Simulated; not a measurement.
# Li2PbSiS4: valence-band photoemission, part 2 of 3

Wanted: projected DOS of Li2PbSiS4, weighted into photoemission and X-ray emission spectra, at several levels of theory.

DFT, r2SCAN, plane-wave PAW, default files, scalar-relativistic (the session's first sound run).

So far. Step 2 (Self-consistent run, DOS and bands): At this level the gap is 2.70 eV on the path.

## 3. With spin–orbit coupling

This step: DFT, r2SCAN, plane-wave PAW, default files, with spin-orbit coupling.

Spin–orbit coupling splits and shifts levels of heavy atoms, so the bands are solved again with spinors.

input.yaml

```yaml
crystal:
  lattice:
    - [-3.2309, 3.2309, 3.86665]
    - [3.2309, -3.2309, 3.86665]
    - [3.2309, 3.2309, -3.86665]
  atoms:
    - { symbol: Pb, position: [0.5, 0.5, 0.0] }
    - { symbol: S, position: [0.03401, 0.65219, 0.0] }
    - { symbol: S, position: [0.96599, 0.96599, 0.61818] }
    - { symbol: S, position: [0.65219, 0.03401, 0.0] }
    - { symbol: S, position: [0.34781, 0.34781, 0.38182] }
    - { symbol: Si, position: [0.0, 0.0, 0.0] }
    - { symbol: Li, position: [0.25, 0.75, 0.5] }
    - { symbol: Li, position: [0.75, 0.25, 0.5] }
kpoints:
  mp_grid: { grid: [6, 6, 6] }
  band_path:
    path:
      - [[0.0, 0.0, 0.0], [0.0, 0.0, 0.5], [0.25, 0.25, 0.25], [0.0, 0.5, 0.0], [0.0, 0.0, 0.0], [0.5, 0.5, -0.5], [0.424549, 0.575451, -0.424549]]
      - [[-0.424549, 0.424549, 0.424549], [0.0, 0.0, 0.0]]
      - [[0.0, 0.0, 0.5], [-0.349098, 0.349098, 0.5]]
      - [[0.5, 0.5, -0.349098], [0.5, 0.5, -0.5]]
    npoints: 10
scf:
  occupations: { method: fermi_dirac, width: 0.02 }
  n_extra_bands: 40
hamiltonian:
  xc: r2scan
  pseudopotentials: { kind: paw_fr }
output:
  forces: true
  stress: true
  dos:
    projected: true
    de: 0.05
    e_range: [-36, 12]
    nscf_kmesh: { grid: [10, 10, 10] }
    method: { smearing: { sigma: 0.08, scheme: gaussian } }
  fatbands: true
magnetization:
  noncollinear: true
  spin_orbit: true
```

Launch:

```
dft run input.yaml --threads 2 --pin off --max-ram 4096MiB --backend cpu --events-out ev --progress --plain --runs-dir out
```

It took 12 min on 2 threads of AMD EPYC 7R43, shared host; peak memory 2.3 GiB.

The run was cut off at the time limit after its SCF cycle had converged; no result of it is taken.

## 4. With LDA

This step: DFT, LDA, plane-wave PAW, default files, scalar-relativistic.

The run is repeated with LDA on the same cell, to see how much the levels hang on the functional.

input.yaml, as its differences from that of step 3:

```diff
@@ -25,6 +25,6 @@
   occupations: { method: fermi_dirac, width: 0.02 }
-  n_extra_bands: 40
+  n_extra_bands: 20
 hamiltonian:
-  xc: r2scan
-  pseudopotentials: { kind: paw_fr }
+  xc: lda
+  pseudopotentials: { kind: paw }
 output:
@@ -37,6 +37,2 @@
     nscf_kmesh: { grid: [10, 10, 10] }
-    method: { smearing: { sigma: 0.08, scheme: gaussian } }
   fatbands: true
-magnetization:
-  noncollinear: true
-  spin_orbit: true
```

It took 2 min on 2 threads; peak memory 0.67 GiB; 4 min of CPU time.

This step gave:

```yaml
free_energy: -16100.1747 eV
fermi_energy: 5.974 eV
pressure: -2.344 GPa
gap_on_the_k_mesh: 2.169 eV
share_of_occupied_states_in_no_projected_shell: 0.0095 of the occupied states in the window
gap_on_the_path: 2.156 eV
least_direct_gap_on_the_path: 2.261 eV
```

The electronic bands at the labelled points (eV, zero at the valence-band maximum; v1 is the highest filled band, c1 the lowest empty one):

| point | v4 | v3 | v2 | v1 | c1 | c2 | c3 | c4 |
| --- | --- | --- | --- | --- | --- | --- | --- | --- |
| Γ | -1.37 | -1.20 | -0.81 | -0.81 | 3.08 | 4.50 | 4.87 | 4.87 |
| halfway | -1.41 | -1.31 | -0.79 | -0.79 | 2.91 | 3.54 | 4.12 | 4.60 |
| X | -1.17 | -1.09 | -0.76 | -0.58 | 2.98 | 3.12 | 3.96 | 4.40 |
| halfway | -1.20 | -0.92 | -0.90 | -0.70 | 3.00 | 3.20 | 3.73 | 4.59 |
| P | -1.22 | -0.94 | -0.94 | -0.75 | 3.10 | 3.27 | 3.27 | 5.21 |
| halfway | -1.40 | -0.98 | -0.92 | -0.34 | 2.47 | 3.04 | 4.07 | 4.63 |
| N | -1.14 | -0.98 | -0.83 | 0.00 | 2.35 | 2.72 | 3.96 | 4.26 |
| halfway | -1.19 | -1.06 | -0.90 | -0.69 | 3.12 | 3.76 | 4.06 | 4.28 |
| Γ | -1.37 | -1.20 | -0.81 | -0.81 | 3.08 | 4.50 | 4.87 | 4.87 |
| halfway | -1.17 | -1.17 | -0.87 | -0.57 | 3.35 | 3.69 | 3.69 | 4.16 |
| M | -0.62 | -0.39 | -0.39 | -0.01 | 2.61 | 2.61 | 3.12 | 3.15 |
| halfway | -0.72 | -0.39 | -0.31 | -0.05 | 2.49 | 2.61 | 3.16 | 3.29 |
| S | -0.89 | -0.40 | -0.20 | -0.15 | 2.31 | 2.63 | 3.27 | 3.55 |
| jump to S0 | -0.89 | -0.40 | -0.20 | -0.15 | 2.31 | 2.63 | 3.27 | 3.55 |
| halfway | -1.31 | -1.21 | -0.86 | -0.57 | 2.96 | 3.13 | 3.56 | 4.53 |
| Γ | -1.37 | -1.20 | -0.81 | -0.81 | 3.08 | 4.50 | 4.87 | 4.87 |
| jump to X | -1.17 | -1.09 | -0.76 | -0.58 | 2.98 | 3.12 | 3.96 | 4.40 |
| halfway | -1.09 | -0.88 | -0.67 | -0.62 | 3.00 | 3.15 | 3.32 | 4.16 |
| R | -0.97 | -0.45 | -0.27 | -0.22 | 2.27 | 2.78 | 3.42 | 3.58 |
| jump to G | -0.97 | -0.45 | -0.27 | -0.22 | 2.27 | 2.78 | 3.42 | 3.58 |
| halfway | -0.78 | -0.41 | -0.26 | -0.09 | 2.40 | 2.66 | 3.20 | 3.36 |
| M | -0.62 | -0.39 | -0.39 | -0.01 | 2.61 | 2.61 | 3.12 | 3.15 |

Of the projections kept (Pb s, Pb p, S s, S p, Si s, Si p, Li s, not projected), the largest for each band there; the rest of the weight can lie on other orbitals:

| point | v4 | v3 | v2 | v1 | c1 | c2 | c3 | c4 |
| --- | --- | --- | --- | --- | --- | --- | --- | --- |
| Γ | S p 0.96 | S p 0.77 | S p 0.96 | S p 0.96 | Pb p 0.47 | Li s 0.46 | Pb p 0.65 | Pb p 0.65 |
| X | S p 0.97 | S p 0.87 | S p 0.96 | S p 0.94 | Pb p 0.68 | Pb p 0.61 | Pb p 0.49 | Si p 0.36 |
| P | S p 0.97 | S p 0.90 | S p 0.90 | S p 0.88 | Pb p 0.45 | Pb p 0.47 | Pb p 0.47 | S p 0.30 |
| N | S p 0.91 | S p 0.86 | S p 0.98 | S p 0.92 | Pb p 0.74 | Pb p 0.59 | S p 0.37 | not projected 0.47 |
| Γ | S p 0.96 | S p 0.77 | S p 0.96 | S p 0.96 | Pb p 0.47 | Li s 0.46 | Pb p 0.65 | Pb p 0.65 |
| M | S p 0.74 | S p 0.95 | S p 0.95 | S p 0.99 | Pb p 0.67 | Pb p 0.67 | not projected 0.44 | Pb p 0.74 |

The DOS has structure finer than the step of the table below, so its rows give means over 1 eV, whole bins alone (the curve runs from -17.7 to 10.2 eV). Peaks (eV: height): total -16.2: 100, -11.5: 17.8; S 3p -2.7: 4.48, -1.9: 7.84, -1.2: 7.84, -0.8: 10.3; S 3s -13.1: 4.91, -11.5: 14.5; Si 3p -11.5: 2.31, 5.8: 1.30, 6.1: 2.06, 6.5: 1.33; Pb 6s -7.7: 4.11.

* holds the states left over by the projection beside any projected weight of its own. DOS against E, zero at the valence-band maximum; means over each step; 7 of 10 lines; values in states/eV/cell:

| E (eV) | total | S 3p | S 3s | Si 3p | Pb 6s | Pb 6p | Li 2s |
| --- | --- | --- | --- | --- | --- | --- | --- |
| -17 | 0 | 0 | 0 | 0 | 0 | 0 | 0 |
| -16 | 10.00 | 0.0164 | 0.0191 | 0.00280 | 3.1e-5 | 3.9e-4 | 0.00234 |
| -15 | 0 | 0 | 0 | 0 | 0 | 0 | 0 |
| -14 | 0.0242 | 8.9e-4 | 0.0122 | 4.1e-5 | 5.8e-4 | 1.8e-4 | 0.00516 |
| -13 | 1.98 | 0.120 | 1.13 | 0.00555 | 0.0170 | 0.0622 | 0.143 |
| -12 | 4.41 | 0.0307 | 3.39 | 0.618 | 0.0615 | 0.113 | 0.152 |
| -11 | 1.59 | 0.00877 | 1.31 | 0.202 | 0.00346 | 0.0306 | 0.0181 |
| -10 | 0 | 0 | 0 | 0 | 0 | 0 | 0 |
| -9 | 0 | 0 | 0 | 0 | 0 | 0 | 0 |
| -8 | 1.82 | 0.362 | 0.0847 | 0.0178 | 1.24 | 0.00629 | 0.0290 |
| -7 | 0.177 | 0.0296 | 0.0119 | 0.00261 | 0.128 | 3.4e-4 | 0.00159 |
| -6 | 1.93 | 0.821 | 0.439 | 0.0136 | 0.136 | 0.0619 | 0.0207 |
| -5 | 0.113 | 0.0497 | 0.0152 | 0.00932 | 0.0194 | 0.00648 | 8.3e-4 |
| -4 | 4.09 | 2.68 | 0.178 | 0.796 | 0.0395 | 0.256 | 0.0845 |
| -3 | 3.85 | 2.75 | 0.128 | 0.386 | 0.0344 | 0.352 | 0.139 |
| -2 | 5.71 | 4.76 | 0.107 | 0.122 | 0.0678 | 0.403 | 0.123 |
| -1 | 6.98 | 6.29 | 0.0587 | 0.0652 | 0.141 | 0.199 | 0.0503 |
| 0 | 1.33 | 1.22 | 0.00663 | 0.00618 | 0.0519 | 0.0219 | 0.00266 |
| 1 | 0 | 0 | 0 | 0 | 0 | 0 | 0 |
| 2 | 0.779 | 0.0703 | 0.0799 | 0.0405 | 0.00202 | 0.523 | 0.00465 |
| 3 | 2.93 | 0.507 | 0.175 | 0.189 | 0.00755 | 1.66 | 0.0275 |
| 4 | 3.92 | 0.983 | 0.101 | 0.362 | 0.00776 | 1.20 | 0.123 |
| 5 | 4.30 | 0.765 | 0.200 | 0.810 | 0.0122 | 0.394 | 0.410 |
| 6 | 5.03 | 0.798 | 0.236 | 0.964 | 0.00903 | 0.258 | 0.664 |
| 7 | 3.41 | 0.353 | 0.0587 | 0.287 | 0.00119 | 0.153 | 0.284 |
| 8 | 5.57 | 0.258 | 0.0581 | 0.135 | 0.00294 | 0.0805 | 0.460 |
| 9 | 5.21 | 0.214 | 0.0330 | 0.101 | 0.00252 | 0.0448 | 0.378 |

Simulated valence spectra by photon energy, shown to 13 eV, since a deeper line would dwarf them at some energies; the 100 % can be that line's tail at the edge; this run's widths, added to any smearing of the DOS itself: Gaussian 0.35 eV, Lorentzian 0.05 eV plus 0.05 an eV of depth. The intensity by binding energy, zero at the valence-band maximum; values in % of the maximum within 13 eV:

| binding energy (eV) | 100 eV | 1486.7 eV | 2984.3 eV | 5414.7 eV |
| --- | --- | --- | --- | --- |
| -1.0 | 1.09 | 0.994 | 0.936 | 0.898 |
| -0.5 | 1.80 | 1.39 | 1.21 | 1.13 |
| 0.0 | 14.4 | 7.84 | 5.37 | 4.54 |
| 0.5 | 64.5 | 32.9 | 20.8 | 16.1 |
| 1.0 | 94.9 | 48.9 | 31.3 | 24.8 |
| 1.5 | 70.0 | 36.9 | 24.3 | 19.8 |
| 2.0 | 73.6 | 39.9 | 27.1 | 22.8 |
| 2.5 | 42.4 | 24.8 | 18.4 | 17.0 |
| 3.0 | 44.3 | 25.4 | 18.4 | 16.2 |
| 3.5 | 41.0 | 23.7 | 17.2 | 15.0 |
| 4.0 | 44.9 | 26.0 | 18.9 | 16.6 |
| 4.5 | 21.0 | 13.1 | 10.2 | 9.38 |
| 5.0 | 5.31 | 5.03 | 4.75 | 4.87 |
| 5.5 | 7.58 | 9.15 | 9.12 | 9.81 |
| 6.0 | 20.5 | 24.0 | 22.8 | 23.4 |
| 6.5 | 12.9 | 15.5 | 14.9 | 15.4 |
| 7.0 | 4.82 | 8.21 | 9.69 | 12.1 |
| 7.5 | 10.2 | 22.4 | 29.7 | 41.9 |
| 8.0 | 7.57 | 16.3 | 21.3 | 29.5 |
| 8.5 | 3.25 | 6.54 | 7.89 | 9.60 |
| 9.0 | 2.83 | 5.57 | 6.35 | 6.95 |
| 9.5 | 3.28 | 6.43 | 7.11 | 7.41 |
| 10.0 | 4.51 | 8.73 | 9.42 | 9.60 |
| 10.5 | 7.72 | 14.6 | 15.3 | 15.4 |
| 11.0 | 20.1 | 37.0 | 37.6 | 37.6 |
| 11.5 | 53.0 | 95.9 | 95.9 | 95.9 |
| 12.0 | 35.7 | 65.1 | 65.9 | 66.1 |
| 12.5 | 17.4 | 33.1 | 34.7 | 34.7 |

Maxima picked by a test of local sharpness, so broad peaks and shoulders can be missing; peaks within 0.45 eV of a curve's cut are left out. Valence peaks, by row:

| photon energy (eV) | binding energy (eV) | height (% of the maximum within 13 eV) | main shell | its share (%) |
| --- | --- | --- | --- | --- |
| 100 | 16.19 | 249.4 | Pb 5d | 99.61 |
| 100 | 13.14 | 23.71 | S 3s | 55.59 |
| 100 | 11.59 | 55.34 | S 3s | 83.59 |
| 100 | 7.689 | 11.63 | S 3p | 50.85 |
| 100 | 6.189 | 23.44 | S 3p | 53.78 |
| 100 | 3.989 | 45.02 | S 3p | 79.54 |
| 100 | 3.139 | 44.96 | S 3p | 84.02 |
| 100 | 1.839 | 79.97 | S 3p | 94.9 |
| 100 | 0.8389 | 100 | S 3p | 97.46 |
| 1487 | 16.19 | 604.3 | Pb 5d | 99.76 |
| 1487 | 13.19 | 45.12 | S 3s | 55.65 |
| 1487 | 11.59 | 100 | S 3s | 89.44 |
| 1487 | 7.689 | 25.7 | Pb 6s | 63.78 |
| 1487 | 6.139 | 27.13 | S 3s | 43.26 |
| 1487 | 3.989 | 26.01 | S 3p | 62.87 |
| 1487 | 3.139 | 25.72 | S 3p | 67.06 |
| 1487 | 1.839 | 42.81 | S 3p | 80.94 |
| 1487 | 0.8889 | 50.62 | S 3p | 87.47 |
| 2984 | 16.19 | 731.7 | Pb 5d | 99.81 |
| 2984 | 13.19 | 47.32 | S 3s | 52.23 |
| 2984 | 11.59 | 100 | S 3s | 88.02 |
| 2984 | 7.689 | 34.18 | Pb 6s | 75.77 |
| 2984 | 6.139 | 25.48 | S 3s | 45.32 |
| 2984 | 3.989 | 18.93 | S 3p | 45.81 |
| 2984 | 2.739 | 19.08 | S 3p | 49.99 |
| 2984 | 1.839 | 28.73 | S 3p | 63.98 |
| 2984 | 0.8889 | 31.84 | S 3p | 73.75 |
| 5415 | 16.19 | 733.2 | Pb 5d | 99.81 |
| 5415 | 13.19 | 47.21 | S 3s | 51.89 |
| 5415 | 11.59 | 100 | S 3s | 87.25 |
| 5415 | 7.689 | 48.48 | Pb 6s | 84.28 |
| 5415 | 6.139 | 25.87 | S 3s | 44.24 |
| 5415 | 3.989 | 16.58 | S 3p | 30.12 |
| 5415 | 2.689 | 17.51 | Pb 6p | 40.09 |
| 5415 | 1.839 | 23.76 | S 3p | 44.53 |
| 5415 | 0.9889 | 24.89 | S 3p | 51.96 |

Spectra as before, but with a recipe of its own (widths, and in some runs the light), which changes peak heights and what is resolved: Gaussian 0.35 eV, Lorentzian 0.05 eV plus 0.05 times the binding energy, linear light, analyser at 54.7°, Fermi edge at 20 K; some photon energies differ too.

The two runs compared:

| quantity | this run | base run | difference |
| --- | --- | --- | --- |
| gap on the path (eV) | 2.1556 | 2.7005 | -0.545 |
| least direct gap on the path (eV) | 2.2612 | 2.8015 | -0.540 |
| gap on the k-mesh (eV) | 2.1690 | 2.7124 | -0.543 |

One result that differs is the gap on the path, 2.16 eV against 2.70 eV.

At this level the gap is 2.16 eV on the path.

## 5. Other settings

This step: DFT, r2SCAN, plane-wave PAW, default files, scalar-relativistic; changed: scf.algorithm = "direct_min", hamiltonian.dispersion = "d3bjatm".

Some settings are changed to see whether the read-outs move.

input.yaml, as its differences from that of step 4:

```diff
@@ -16,9 +16,2 @@
   mp_grid: { grid: [6, 6, 6] }
-  band_path:
-    path:
-      - [[0.0, 0.0, 0.0], [0.0, 0.0, 0.5], [0.25, 0.25, 0.25], [0.0, 0.5, 0.0], [0.0, 0.0, 0.0], [0.5, 0.5, -0.5], [0.424549, 0.575451, -0.424549]]
-      - [[-0.424549, 0.424549, 0.424549], [0.0, 0.0, 0.0]]
-      - [[0.0, 0.0, 0.5], [-0.349098, 0.349098, 0.5]]
-      - [[0.5, 0.5, -0.349098], [0.5, 0.5, -0.5]]
-    npoints: 10
 scf:
@@ -26,5 +19,7 @@
   n_extra_bands: 20
+  algorithm: direct_min
 hamiltonian:
-  xc: lda
+  xc: r2scan
   pseudopotentials: { kind: paw }
+  dispersion: d3bjatm
 output:
@@ -37,2 +32 @@
     nscf_kmesh: { grid: [10, 10, 10] }
-  fatbands: true
```

Elapsed: 2.8 min, on 2 threads; peak memory 1 GiB.

This step gave:

```
free energy                                    : -16603.1738 eV
Fermi energy                                   : 6.256 eV
pressure                                       : -0.3289 GPa
gap on the k-mesh                              : 2.713 eV
share of occupied states in no projected shell : 0.0085 of the occupied states in the window
```

The DOS has structure finer than the step of the table below, so its rows give means over 1 eV, whole bins alone (the curve runs from -18.4 to 11.0 eV). Peaks (eV: height): total -16.9: 100, -12.1: 17.8; S 3p -2.7: 4.52, -1.9: 8.48, -1.3: 7.65, -0.8: 9.62; S 3s -13.7: 3.86, -12.1: 14.5; Si 3p -12.1: 2.34, -4.3: 1.16, 6.8: 1.77, 7.1: 1.31; Pb 6s -7.7: 3.73.

* holds the states left over by the projection beside any projected weight of its own. The DOS by E, zero at the valence-band maximum; means over each step; 7 of 10 lines; values in states/eV/cell:

| E (eV) | total | S 3p | S 3s | Si 3p | Pb 6s | Pb 6p | Li 2s |
| --- | --- | --- | --- | --- | --- | --- | --- |
| -17 | 10.00 | 0.0154 | 0.0193 | 0.00270 | 2.7e-5 | 3.8e-4 | 0.00216 |
| -16 | 0 | 0 | 0 | 0 | 0 | 0 | 0 |
| -15 | 0 | 0 | 0 | 0 | 0 | 0 | 0 |
| -14 | 1.96 | 0.115 | 1.13 | 0.00522 | 0.0150 | 0.0612 | 0.147 |
| -13 | 0.159 | 0.00429 | 0.109 | 0.0185 | 0.00397 | 0.00209 | 0.00910 |
| -12 | 5.88 | 0.0350 | 4.63 | 0.806 | 0.0495 | 0.140 | 0.160 |
| -11 | 0 | 0 | 0 | 0 | 0 | 0 | 0 |
| -10 | 0 | 0 | 0 | 0 | 0 | 0 | 0 |
| -9 | 0 | 0 | 0 | 0 | 0 | 0 | 0 |
| -8 | 1.74 | 0.389 | 0.0715 | 0.0165 | 1.13 | 0.00611 | 0.0305 |
| -7 | 0.332 | 0.0819 | 0.0290 | 0.00437 | 0.188 | 0.00298 | 0.00378 |
| -6 | 1.88 | 0.813 | 0.402 | 0.0140 | 0.172 | 0.0569 | 0.0174 |
| -5 | 0.200 | 0.110 | 0.0161 | 0.0279 | 0.0205 | 0.0152 | 0.00105 |
| -4 | 4.21 | 2.81 | 0.180 | 0.805 | 0.0452 | 0.230 | 0.0837 |
| -3 | 3.64 | 2.67 | 0.113 | 0.338 | 0.0352 | 0.300 | 0.129 |
| -2 | 5.77 | 4.90 | 0.0959 | 0.105 | 0.0684 | 0.370 | 0.111 |
| -1 | 6.95 | 6.32 | 0.0510 | 0.0551 | 0.152 | 0.176 | 0.0438 |
| 0 | 1.29 | 1.18 | 0.00587 | 0.00531 | 0.0644 | 0.0188 | 0.00236 |
| 1 | 0 | 0 | 0 | 0 | 0 | 0 | 0 |
| 2 | 0 | 0 | 0 | 0 | 0 | 0 | 0 |
| 3 | 2.12 | 0.227 | 0.176 | 0.102 | 0.00453 | 1.42 | 0.0125 |
| 4 | 3.17 | 0.623 | 0.113 | 0.245 | 0.00518 | 1.54 | 0.0379 |
| 5 | 3.81 | 0.865 | 0.102 | 0.549 | 0.00699 | 0.747 | 0.195 |
| 6 | 4.37 | 0.662 | 0.251 | 0.839 | 0.0133 | 0.259 | 0.500 |
| 7 | 4.45 | 0.694 | 0.171 | 0.805 | 0.00583 | 0.285 | 0.549 |
| 8 | 3.91 | 0.240 | 0.0560 | 0.171 | 0.00134 | 0.0817 | 0.274 |
| 9 | 4.96 | 0.196 | 0.0492 | 0.0965 | 0.00285 | 0.0654 | 0.438 |
| 10 | 5.12 | 0.195 | 0.0336 | 0.101 | 0.00223 | 0.0413 | 0.364 |

(Continued in part 3 of 3.)

[Logs are printed without paths, hosts, clocks, repeated set-up lines and the standing remarks that a program may print on its own settings, such as how far it seeks lower states.]

[Hosts, paths, dates, database ids (printed as entryN), source tags and the programs' standing remarks are cut or masked in the printed files.]

[Maps of the electrostatic potential energy from the program leave out the sawtooth potential of an applied field or a dipole correction, so their vacuum need not be flat; work functions include it.]

[Peak lists hold at most the 14 tallest peaks of each spectrum; further lines can be left out.]
